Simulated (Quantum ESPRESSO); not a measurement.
# CaMn2P2: a ladder in the functional, part 2 of 2

Aim: see how far moments and order energies of CaMn2P2 move with the functional, and what each rung costs.

Quantum ESPRESSO 7.5; LDA; plane waves with GBRV 1.5 LDA potentials, no spin-orbit coupling (settings of the first rung).

So far, largest spin moment in the atom's sphere (μB): step 2 (rung 1, start ferro ++, LDA GBRV, Quantum ESPRESSO) 1.61; step 3 (rung 1, start antiferro +-, LDA GBRV, Quantum ESPRESSO) 1.89; step 4 (rung 2, start ferro ++, PBEsol GBRV, Quantum ESPRESSO) 1.83; step 5 (rung 2, start antiferro +-, PBEsol GBRV, Quantum ESPRESSO) 2.30; step 6 (rung 3, start ferro ++, PBE GBRV, Quantum ESPRESSO) 1.89.

## 7. Rung 3, start antiferro +-

Level of this step: PBE; plane waves with GBRV 1.5 PBE potentials, no spin-orbit coupling (Quantum ESPRESSO).

The input, pw.in:

```
&CONTROL
  calculation = 'scf'
  prefix = 'pwscf'
  outdir = './tmp'
  pseudo_dir = './pseudo'
  disk_io = 'nowf'
/
&SYSTEM
  ibrav = 0
  nat = 5
  ntyp = 4
  ecutwfc = 40
  ecutrho = 280
  nbnd = 34
  occupations = 'smearing'
  smearing = 'fd'
  degauss = 0.00734986
  nspin = 2
  starting_magnetization(1) = 0
  starting_magnetization(2) = 0.2333
  starting_magnetization(3) = -0.2333
  starting_magnetization(4) = 0
/
&ELECTRONS
  conv_thr = 1d-08
  electron_maxstep = 150
  mixing_beta = 0.3
/
ATOMIC_SPECIES
Ca     40.0780 ca_pbe_v1.uspp.F.UPF
Mn1    54.9380 mn_pbe_v1.5.uspp.F.UPF
Mn2    54.9380 mn_pbe_v1.5.uspp.F.UPF
P      30.9738 p_pbe_v1.5.uspp.F.UPF
CELL_PARAMETERS angstrom
   3.7945547274    0.0000000000    0.0000000000
  -1.8972773637    3.2861807900    0.0000000000
   0.0000000000    0.0000000000    6.7817440000
ATOMIC_POSITIONS crystal
Ca      0.0000000000    0.0000000000    0.0000000000
Mn1     0.3333333300    0.6666666700    0.6166500000
Mn2     0.6666666700    0.3333333300    0.3833500000
P       0.6666666700    0.3333333300    0.7180050000
P       0.3333333300    0.6666666700    0.2819950000
K_POINTS automatic
8 8 4 0 0 0
```

On the command line:

```console
$ OMP_NUM_THREADS=1 mpirun -n 2 pw.x -nk 2 -in pw.in > pw.out
```

Log:

```text
     [... lines left out ...]
Program PWSCF v.7.5 starts
     [... lines left out ...]
     number of atoms/cell      =            5
     [... lines left out ...]
     number of electrons       =        50.00
     number of Kohn-Sham states=           34
     kinetic-energy cutoff     =      40.0000  Ry
     charge density cutoff     =     280.0000  Ry
     scf convergence threshold =      1.0E-08
     [... lines left out ...]
      6 Sym. Ops. (no inversion) found
     [... lines left out ...]
     number of k points=    35  Fermi-Dirac smearing, width (Ry)=  0.0073
     [... lines left out ...]
     iteration # 18     ecut=    40.00 Ry     beta= 0.30
     [... lines left out ...]
     Magnetic moment per site  (integrated on atomic sphere of radius R)
     atom   1 (R=0.316)  charge=  8.3513  magn= -0.0000
     atom   2 (R=0.247)  charge= 12.8476  magn=  2.3880
     atom   3 (R=0.247)  charge= 12.8476  magn= -2.3881
     atom   4 (R=0.247)  charge=  2.7121  magn= -0.0246
     atom   5 (R=0.247)  charge=  2.7121  magn=  0.0246
     [... lines left out ...]
     the Fermi energy is    11.1274 ev
!    total energy              =    -528.64022391 Ry
     estimated scf accuracy    <          4.1E-09 Ry
     smearing contrib. (-TS)   =      -0.00888429 Ry
     [... lines left out ...]
     total magnetization       =    -0.00 Bohr mag/cell
     absolute magnetization    =     5.66 Bohr mag/cell
     convergence has been achieved in  18 iterations
```

Wall time 1.7 min (2 MPI ranks of Intel Xeon 6975P-C (Granite Rapids), shared host); peak memory 0.4 GiB; 3.3 min of CPU time.

This step gave:

```yaml
magnetization: 0 μB
final_state: antiferromagnetic
largest_moment: 2.388 μB
```

## 8. Rung 4, start ferro ++

Edit pw.in of step 7 so:

```diff
@@ -10,6 +10,7 @@
   nat = 5
-  ntyp = 4
+  ntyp = 3
   ecutwfc = 40
   ecutrho = 280
-  nbnd = 34
+  nbnd = 38
+  input_dft = 'wc'
   occupations = 'smearing'
@@ -20,4 +21,3 @@
   starting_magnetization(2) = 0.2333
-  starting_magnetization(3) = -0.2333
-  starting_magnetization(4) = 0
+  starting_magnetization(3) = 0
 /
@@ -30,4 +30,3 @@
 Ca     40.0780 ca_pbe_v1.uspp.F.UPF
-Mn1    54.9380 mn_pbe_v1.5.uspp.F.UPF
-Mn2    54.9380 mn_pbe_v1.5.uspp.F.UPF
+Mn     54.9380 mn_pbe_v1.5.uspp.F.UPF
 P      30.9738 p_pbe_v1.5.uspp.F.UPF
@@ -39,4 +38,4 @@
 Ca      0.0000000000    0.0000000000    0.0000000000
-Mn1     0.3333333300    0.6666666700    0.6166500000
-Mn2     0.6666666700    0.3333333300    0.3833500000
+Mn      0.3333333300    0.6666666700    0.6166500000
+Mn      0.6666666700    0.3333333300    0.3833500000
 P       0.6666666700    0.3333333300    0.7180050000
```

Log:

```text
     [... lines left out ...]
Program PWSCF v.7.5 starts
     [... lines left out ...]
     number of atoms/cell      =            5
     [... lines left out ...]
     number of electrons       =        50.00
     number of Kohn-Sham states=           38
     kinetic-energy cutoff     =      40.0000  Ry
     charge density cutoff     =     280.0000  Ry
     scf convergence threshold =      1.0E-08
     [... lines left out ...]
     12 Sym. Ops., with inversion, found
     [... lines left out ...]
     number of k points=    35  Fermi-Dirac smearing, width (Ry)=  0.0073
     [... lines left out ...]
     iteration # 14     ecut=    40.00 Ry     beta= 0.30
     [... lines left out ...]
     Magnetic moment per site  (integrated on atomic sphere of radius R)
     atom   1 (R=0.316)  charge=  8.3568  magn= -0.0034
     atom   2 (R=0.247)  charge= 12.8533  magn=  1.8446
     atom   3 (R=0.247)  charge= 12.8533  magn=  1.8446
     atom   4 (R=0.247)  charge=  2.6800  magn= -0.0773
     atom   5 (R=0.247)  charge=  2.6800  magn= -0.0773
     [... lines left out ...]
     the Fermi energy is    10.9107 ev
!    total energy              =    -528.25962713 Ry
     estimated scf accuracy    <          4.8E-09 Ry
     smearing contrib. (-TS)   =      -0.00819711 Ry
     [... lines left out ...]
     total magnetization       =     3.83 Bohr mag/cell
     absolute magnetization    =     4.35 Bohr mag/cell
     convergence has been achieved in  14 iterations
```

Elapsed: 85 s, on 2 MPI ranks; peak memory 0.41 GiB; 2.8 min of CPU time.

Read from the output:

| Item | Value |
| --- | --- |
| magnetization | 3.831 μB |
| final state | ferromagnetic |
| largest moment | 1.845 μB |

## 9. Rung 4, start antiferro +-

Edit pw.in of step 8 so:

```diff
@@ -10,6 +10,6 @@
   nat = 5
-  ntyp = 3
+  ntyp = 4
   ecutwfc = 40
   ecutrho = 280
-  nbnd = 38
+  nbnd = 34
   input_dft = 'wc'
@@ -21,3 +21,4 @@
   starting_magnetization(2) = 0.2333
-  starting_magnetization(3) = 0
+  starting_magnetization(3) = -0.2333
+  starting_magnetization(4) = 0
 /
@@ -30,3 +31,4 @@
 Ca     40.0780 ca_pbe_v1.uspp.F.UPF
-Mn     54.9380 mn_pbe_v1.5.uspp.F.UPF
+Mn1    54.9380 mn_pbe_v1.5.uspp.F.UPF
+Mn2    54.9380 mn_pbe_v1.5.uspp.F.UPF
 P      30.9738 p_pbe_v1.5.uspp.F.UPF
@@ -38,4 +40,4 @@
 Ca      0.0000000000    0.0000000000    0.0000000000
-Mn      0.3333333300    0.6666666700    0.6166500000
-Mn      0.6666666700    0.3333333300    0.3833500000
+Mn1     0.3333333300    0.6666666700    0.6166500000
+Mn2     0.6666666700    0.3333333300    0.3833500000
 P       0.6666666700    0.3333333300    0.7180050000
```

Log:

```text
     [... lines left out ...]
Program PWSCF v.7.5 starts
     [... lines left out ...]
     number of atoms/cell      =            5
     [... lines left out ...]
     number of electrons       =        50.00
     number of Kohn-Sham states=           34
     kinetic-energy cutoff     =      40.0000  Ry
     charge density cutoff     =     280.0000  Ry
     scf convergence threshold =      1.0E-08
     [... lines left out ...]
      6 Sym. Ops. (no inversion) found
     [... lines left out ...]
     number of k points=    35  Fermi-Dirac smearing, width (Ry)=  0.0073
     [... lines left out ...]
     iteration # 18     ecut=    40.00 Ry     beta= 0.30
     [... lines left out ...]
     Magnetic moment per site  (integrated on atomic sphere of radius R)
     atom   1 (R=0.316)  charge=  8.3530  magn=  0.0000
     atom   2 (R=0.247)  charge= 12.8479  magn=  2.3244
     atom   3 (R=0.247)  charge= 12.8479  magn= -2.3246
     atom   4 (R=0.247)  charge=  2.6981  magn= -0.0239
     atom   5 (R=0.247)  charge=  2.6981  magn=  0.0239
     [... lines left out ...]
     the Fermi energy is    10.9848 ev
!    total energy              =    -528.26108116 Ry
     estimated scf accuracy    <          2.0E-09 Ry
     smearing contrib. (-TS)   =      -0.00914369 Ry
     [... lines left out ...]
     total magnetization       =    -0.00 Bohr mag/cell
     absolute magnetization    =     5.51 Bohr mag/cell
     convergence has been achieved in  18 iterations
```

Elapsed: 1.7 min, on 2 MPI ranks; peak memory 0.4 GiB.

This step gave:

```
magnetization  : 0 μB
final state    : antiferromagnetic
largest moment : 2.325 μB
```

## 10. Rung 5, start ferro ++

The input, pw.in:

```
&CONTROL
  calculation = 'scf'
  prefix = 'pwscf'
  outdir = './tmp'
  pseudo_dir = './pseudo'
  disk_io = 'nowf'
/
&SYSTEM
  ibrav = 0
  nat = 5
  ntyp = 3
  ecutwfc = 40
  ecutrho = 280
  nbnd = 38
  input_dft = 'revpbe'
  occupations = 'smearing'
  smearing = 'fd'
  degauss = 0.00734986
  nspin = 2
  starting_magnetization(1) = 0
  starting_magnetization(2) = 0.2333
  starting_magnetization(3) = 0
/
&ELECTRONS
  conv_thr = 1d-08
  electron_maxstep = 150
  mixing_beta = 0.3
/
ATOMIC_SPECIES
Ca     40.0780 ca_pbe_v1.uspp.F.UPF
Mn     54.9380 mn_pbe_v1.5.uspp.F.UPF
P      30.9738 p_pbe_v1.5.uspp.F.UPF
CELL_PARAMETERS angstrom
   3.7945547274    0.0000000000    0.0000000000
  -1.8972773637    3.2861807900    0.0000000000
   0.0000000000    0.0000000000    6.7817440000
ATOMIC_POSITIONS crystal
Ca      0.0000000000    0.0000000000    0.0000000000
Mn      0.3333333300    0.6666666700    0.6166500000
Mn      0.6666666700    0.3333333300    0.3833500000
P       0.6666666700    0.3333333300    0.7180050000
P       0.3333333300    0.6666666700    0.2819950000
K_POINTS automatic
8 8 4 0 0 0
```

Log:

```text
     [... lines left out ...]
Program PWSCF v.7.5 starts
     [... lines left out ...]
     number of atoms/cell      =            5
     [... lines left out ...]
     number of electrons       =        50.00
     number of Kohn-Sham states=           38
     kinetic-energy cutoff     =      40.0000  Ry
     charge density cutoff     =     280.0000  Ry
     scf convergence threshold =      1.0E-08
     [... lines left out ...]
     12 Sym. Ops., with inversion, found
     [... lines left out ...]
     number of k points=    35  Fermi-Dirac smearing, width (Ry)=  0.0073
     [... lines left out ...]
     iteration # 14     ecut=    40.00 Ry     beta= 0.30
     [... lines left out ...]
     Magnetic moment per site  (integrated on atomic sphere of radius R)
     atom   1 (R=0.316)  charge=  8.3516  magn= -0.0005
     atom   2 (R=0.247)  charge= 12.8520  magn=  1.9294
     atom   3 (R=0.247)  charge= 12.8520  magn=  1.9294
     atom   4 (R=0.247)  charge=  2.7000  magn= -0.0823
     atom   5 (R=0.247)  charge=  2.7000  magn= -0.0823
     [... lines left out ...]
     the Fermi energy is    11.1189 ev
!    total energy              =    -528.77269462 Ry
     estimated scf accuracy    <          5.7E-09 Ry
     smearing contrib. (-TS)   =      -0.00806228 Ry
     [... lines left out ...]
     total magnetization       =     4.01 Bohr mag/cell
     absolute magnetization    =     4.55 Bohr mag/cell
     convergence has been achieved in  14 iterations
```

It took 83 s on 2 MPI ranks; peak memory 0.4 GiB; 2.8 min of CPU time.

Numbers from this step:

```
magnetization  : 4.013 μB
final state    : ferromagnetic
largest moment : 1.929 μB
```

## 11. Rung 5, start antiferro +-

Edit pw.in of step 10 so:

```diff
@@ -10,6 +10,6 @@
   nat = 5
-  ntyp = 3
+  ntyp = 4
   ecutwfc = 40
   ecutrho = 280
-  nbnd = 38
+  nbnd = 34
   input_dft = 'revpbe'
@@ -21,3 +21,4 @@
   starting_magnetization(2) = 0.2333
-  starting_magnetization(3) = 0
+  starting_magnetization(3) = -0.2333
+  starting_magnetization(4) = 0
 /
@@ -30,3 +31,4 @@
 Ca     40.0780 ca_pbe_v1.uspp.F.UPF
-Mn     54.9380 mn_pbe_v1.5.uspp.F.UPF
+Mn1    54.9380 mn_pbe_v1.5.uspp.F.UPF
+Mn2    54.9380 mn_pbe_v1.5.uspp.F.UPF
 P      30.9738 p_pbe_v1.5.uspp.F.UPF
@@ -38,4 +40,4 @@
 Ca      0.0000000000    0.0000000000    0.0000000000
-Mn      0.3333333300    0.6666666700    0.6166500000
-Mn      0.6666666700    0.3333333300    0.3833500000
+Mn1     0.3333333300    0.6666666700    0.6166500000
+Mn2     0.6666666700    0.3333333300    0.3833500000
 P       0.6666666700    0.3333333300    0.7180050000
```

Log:

```text
     [... lines left out ...]
Program PWSCF v.7.5 starts
     [... lines left out ...]
     number of atoms/cell      =            5
     [... lines left out ...]
     number of electrons       =        50.00
     number of Kohn-Sham states=           34
     kinetic-energy cutoff     =      40.0000  Ry
     charge density cutoff     =     280.0000  Ry
     scf convergence threshold =      1.0E-08
     [... lines left out ...]
      6 Sym. Ops. (no inversion) found
     [... lines left out ...]
     number of k points=    35  Fermi-Dirac smearing, width (Ry)=  0.0073
     [... lines left out ...]
     iteration # 18     ecut=    40.00 Ry     beta= 0.30
     [... lines left out ...]
     Magnetic moment per site  (integrated on atomic sphere of radius R)
     atom   1 (R=0.316)  charge=  8.3474  magn=  0.0000
     atom   2 (R=0.247)  charge= 12.8455  magn=  2.4494
     atom   3 (R=0.247)  charge= 12.8454  magn= -2.4494
     atom   4 (R=0.247)  charge=  2.7204  magn= -0.0252
     atom   5 (R=0.247)  charge=  2.7204  magn=  0.0252
     [... lines left out ...]
     the Fermi energy is    11.2208 ev
!    total energy              =    -528.77683699 Ry
     estimated scf accuracy    <          1.1E-09 Ry
     smearing contrib. (-TS)   =      -0.00860288 Ry
     [... lines left out ...]
     total magnetization       =     0.00 Bohr mag/cell
     absolute magnetization    =     5.81 Bohr mag/cell
     convergence has been achieved in  18 iterations
```

Wall time 1.7 min (2 MPI ranks); peak memory 0.4 GiB.

Numbers from this step:

```
magnetization  : 0 μB
final state    : antiferromagnetic
largest moment : 2.449 μB
```

## 12. Rung 6, start ferro ++

The input, pw.in:

```
&CONTROL
  calculation = 'scf'
  prefix = 'pwscf'
  outdir = './tmp'
  pseudo_dir = './pseudo'
  disk_io = 'nowf'
/
&SYSTEM
  ibrav = 0
  nat = 5
  ntyp = 3
  ecutwfc = 40
  ecutrho = 280
  nbnd = 38
  input_dft = 'rpbe'
  occupations = 'smearing'
  smearing = 'fd'
  degauss = 0.00734986
  nspin = 2
  starting_magnetization(1) = 0
  starting_magnetization(2) = 0.2333
  starting_magnetization(3) = 0
/
&ELECTRONS
  conv_thr = 1d-08
  electron_maxstep = 150
  mixing_beta = 0.3
/
ATOMIC_SPECIES
Ca     40.0780 ca_pbe_v1.uspp.F.UPF
Mn     54.9380 mn_pbe_v1.5.uspp.F.UPF
P      30.9738 p_pbe_v1.5.uspp.F.UPF
CELL_PARAMETERS angstrom
   3.7945547274    0.0000000000    0.0000000000
  -1.8972773637    3.2861807900    0.0000000000
   0.0000000000    0.0000000000    6.7817440000
ATOMIC_POSITIONS crystal
Ca      0.0000000000    0.0000000000    0.0000000000
Mn      0.3333333300    0.6666666700    0.6166500000
Mn      0.6666666700    0.3333333300    0.3833500000
P       0.6666666700    0.3333333300    0.7180050000
P       0.3333333300    0.6666666700    0.2819950000
K_POINTS automatic
8 8 4 0 0 0
```

Log:

```text
     [... lines left out ...]
Program PWSCF v.7.5 starts
     [... lines left out ...]
     number of atoms/cell      =            5
     [... lines left out ...]
     number of electrons       =        50.00
     number of Kohn-Sham states=           38
     kinetic-energy cutoff     =      40.0000  Ry
     charge density cutoff     =     280.0000  Ry
     scf convergence threshold =      1.0E-08
     [... lines left out ...]
     12 Sym. Ops., with inversion, found
     [... lines left out ...]
     number of k points=    35  Fermi-Dirac smearing, width (Ry)=  0.0073
     [... lines left out ...]
     iteration # 14     ecut=    40.00 Ry     beta= 0.30
     [... lines left out ...]
     Magnetic moment per site  (integrated on atomic sphere of radius R)
     atom   1 (R=0.316)  charge=  8.3505  magn=  0.0000
     atom   2 (R=0.247)  charge= 12.8515  magn=  1.9427
     atom   3 (R=0.247)  charge= 12.8515  magn=  1.9427
     atom   4 (R=0.247)  charge=  2.7026  magn= -0.0831
     atom   5 (R=0.247)  charge=  2.7026  magn= -0.0831
     [... lines left out ...]
     the Fermi energy is    11.1465 ev
!    total energy              =    -528.82619072 Ry
     estimated scf accuracy    <          5.9E-09 Ry
     smearing contrib. (-TS)   =      -0.00803749 Ry
     [... lines left out ...]
     total magnetization       =     4.04 Bohr mag/cell
     absolute magnetization    =     4.59 Bohr mag/cell
     convergence has been achieved in  14 iterations
```

The job ended after 83 s (2 MPI ranks; peak memory 0.41 GiB).

This step gave:

```
magnetization  : 4.042 μB
final state    : ferromagnetic
largest moment : 1.943 μB
```

## 13. Rung 6, start antiferro +-

Edit pw.in of step 12 so:

```diff
@@ -10,6 +10,6 @@
   nat = 5
-  ntyp = 3
+  ntyp = 4
   ecutwfc = 40
   ecutrho = 280
-  nbnd = 38
+  nbnd = 34
   input_dft = 'rpbe'
@@ -21,3 +21,4 @@
   starting_magnetization(2) = 0.2333
-  starting_magnetization(3) = 0
+  starting_magnetization(3) = -0.2333
+  starting_magnetization(4) = 0
 /
@@ -30,3 +31,4 @@
 Ca     40.0780 ca_pbe_v1.uspp.F.UPF
-Mn     54.9380 mn_pbe_v1.5.uspp.F.UPF
+Mn1    54.9380 mn_pbe_v1.5.uspp.F.UPF
+Mn2    54.9380 mn_pbe_v1.5.uspp.F.UPF
 P      30.9738 p_pbe_v1.5.uspp.F.UPF
@@ -38,4 +40,4 @@
 Ca      0.0000000000    0.0000000000    0.0000000000
-Mn      0.3333333300    0.6666666700    0.6166500000
-Mn      0.6666666700    0.3333333300    0.3833500000
+Mn1     0.3333333300    0.6666666700    0.6166500000
+Mn2     0.6666666700    0.3333333300    0.3833500000
 P       0.6666666700    0.3333333300    0.7180050000
```

Log:

```text
     [... lines left out ...]
Program PWSCF v.7.5 starts
     [... lines left out ...]
     number of atoms/cell      =            5
     [... lines left out ...]
     number of electrons       =        50.00
     number of Kohn-Sham states=           34
     kinetic-energy cutoff     =      40.0000  Ry
     charge density cutoff     =     280.0000  Ry
     scf convergence threshold =      1.0E-08
     [... lines left out ...]
      6 Sym. Ops. (no inversion) found
     [... lines left out ...]
     number of k points=    35  Fermi-Dirac smearing, width (Ry)=  0.0073
     [... lines left out ...]
     iteration # 16     ecut=    40.00 Ry     beta= 0.30
     [... lines left out ...]
     Magnetic moment per site  (integrated on atomic sphere of radius R)
     atom   1 (R=0.316)  charge=  8.3463  magn= -0.0000
     atom   2 (R=0.247)  charge= 12.8448  magn=  2.4690
     atom   3 (R=0.247)  charge= 12.8447  magn= -2.4689
     atom   4 (R=0.247)  charge=  2.7233  magn= -0.0254
     atom   5 (R=0.247)  charge=  2.7233  magn=  0.0254
     [... lines left out ...]
     the Fermi energy is    11.2532 ev
!    total energy              =    -528.83081376 Ry
     estimated scf accuracy    <          8.3E-09 Ry
     smearing contrib. (-TS)   =      -0.00851455 Ry
     [... lines left out ...]
     total magnetization       =     0.00 Bohr mag/cell
     absolute magnetization    =     5.86 Bohr mag/cell
     convergence has been achieved in  16 iterations
```

Run time: 98 s. Hardware: 2 MPI ranks; peak memory 0.4 GiB.

Numbers from this step:

| Quantity | Value |
| --- | --- |
| magnetization | 0 μB |
| final state | antiferromagnetic |
| largest moment | 2.469 μB |

## 14. Side by side

Ladder, by row:

```tsv
rung	functional	potentials	state from the first start	state from the second start	second less first (meV a seeded atom)	moment, first (μB)	moment, second (μB)	CPU time (s)
1	LDA	GBRV 1.5 LDA	ferromagnetic	antiferromagnetic	21.8	1.612	1.893	365.9
2	PBEsol	GBRV 1.5 PBEsol	ferromagnetic	antiferromagnetic	-7.952	1.829	2.302	340.2
3	PBE	GBRV 1.5 PBE	ferromagnetic	antiferromagnetic	-18.26	1.89	2.388	362.9
4	WC	GBRV 1.5 PBE	ferromagnetic	antiferromagnetic	-9.892	1.845	2.325	375.5
5	revPBE	GBRV 1.5 PBE	ferromagnetic	antiferromagnetic	-28.18	1.929	2.449	366
6	RPBE	GBRV 1.5 PBE	ferromagnetic	antiferromagnetic	-31.45	1.943	2.469	358.3
```

## 15. Results

```yaml
range_of_the_largest_moment_first_start: 1.61 to 1.94 μB; second start 1.89 to 2.47 μB
range_of_cpu_time: 5.7 min to 6.3 min
range_of_the_energy_difference: -31.4 to 21.8 meV a seeded atom
```

In words: For the first start the functionals give moments from 1.61 to 1.94 μB; all use the same cell, so differences in their own lattice constants don't enter. The sign of the difference changes along the ladder, so the order that comes out lowest hangs on the rung. Rungs 4, 5 and 6 use pseudopotentials made with another functional. Energies are free energies at an electronic temperature of 1160 K, which lowers moments and differences where the moments are itinerant.

[Logs and program files are shortened in this print: banners, set-up blocks, solver, clock and traceback lines can be left out without a mark of their own.]

[Logs are printed without paths, hosts, clocks, repeated set-up lines and the standing remarks that a program may print on its own settings, such as how far it seeks lower states.]

[Hosts, paths, dates, database ids (printed as entryN), source tags and the programs' standing remarks are cut or masked in the printed files.]

[Where a cell is said to come from a database of computed structures, the database is the Materials Project.]
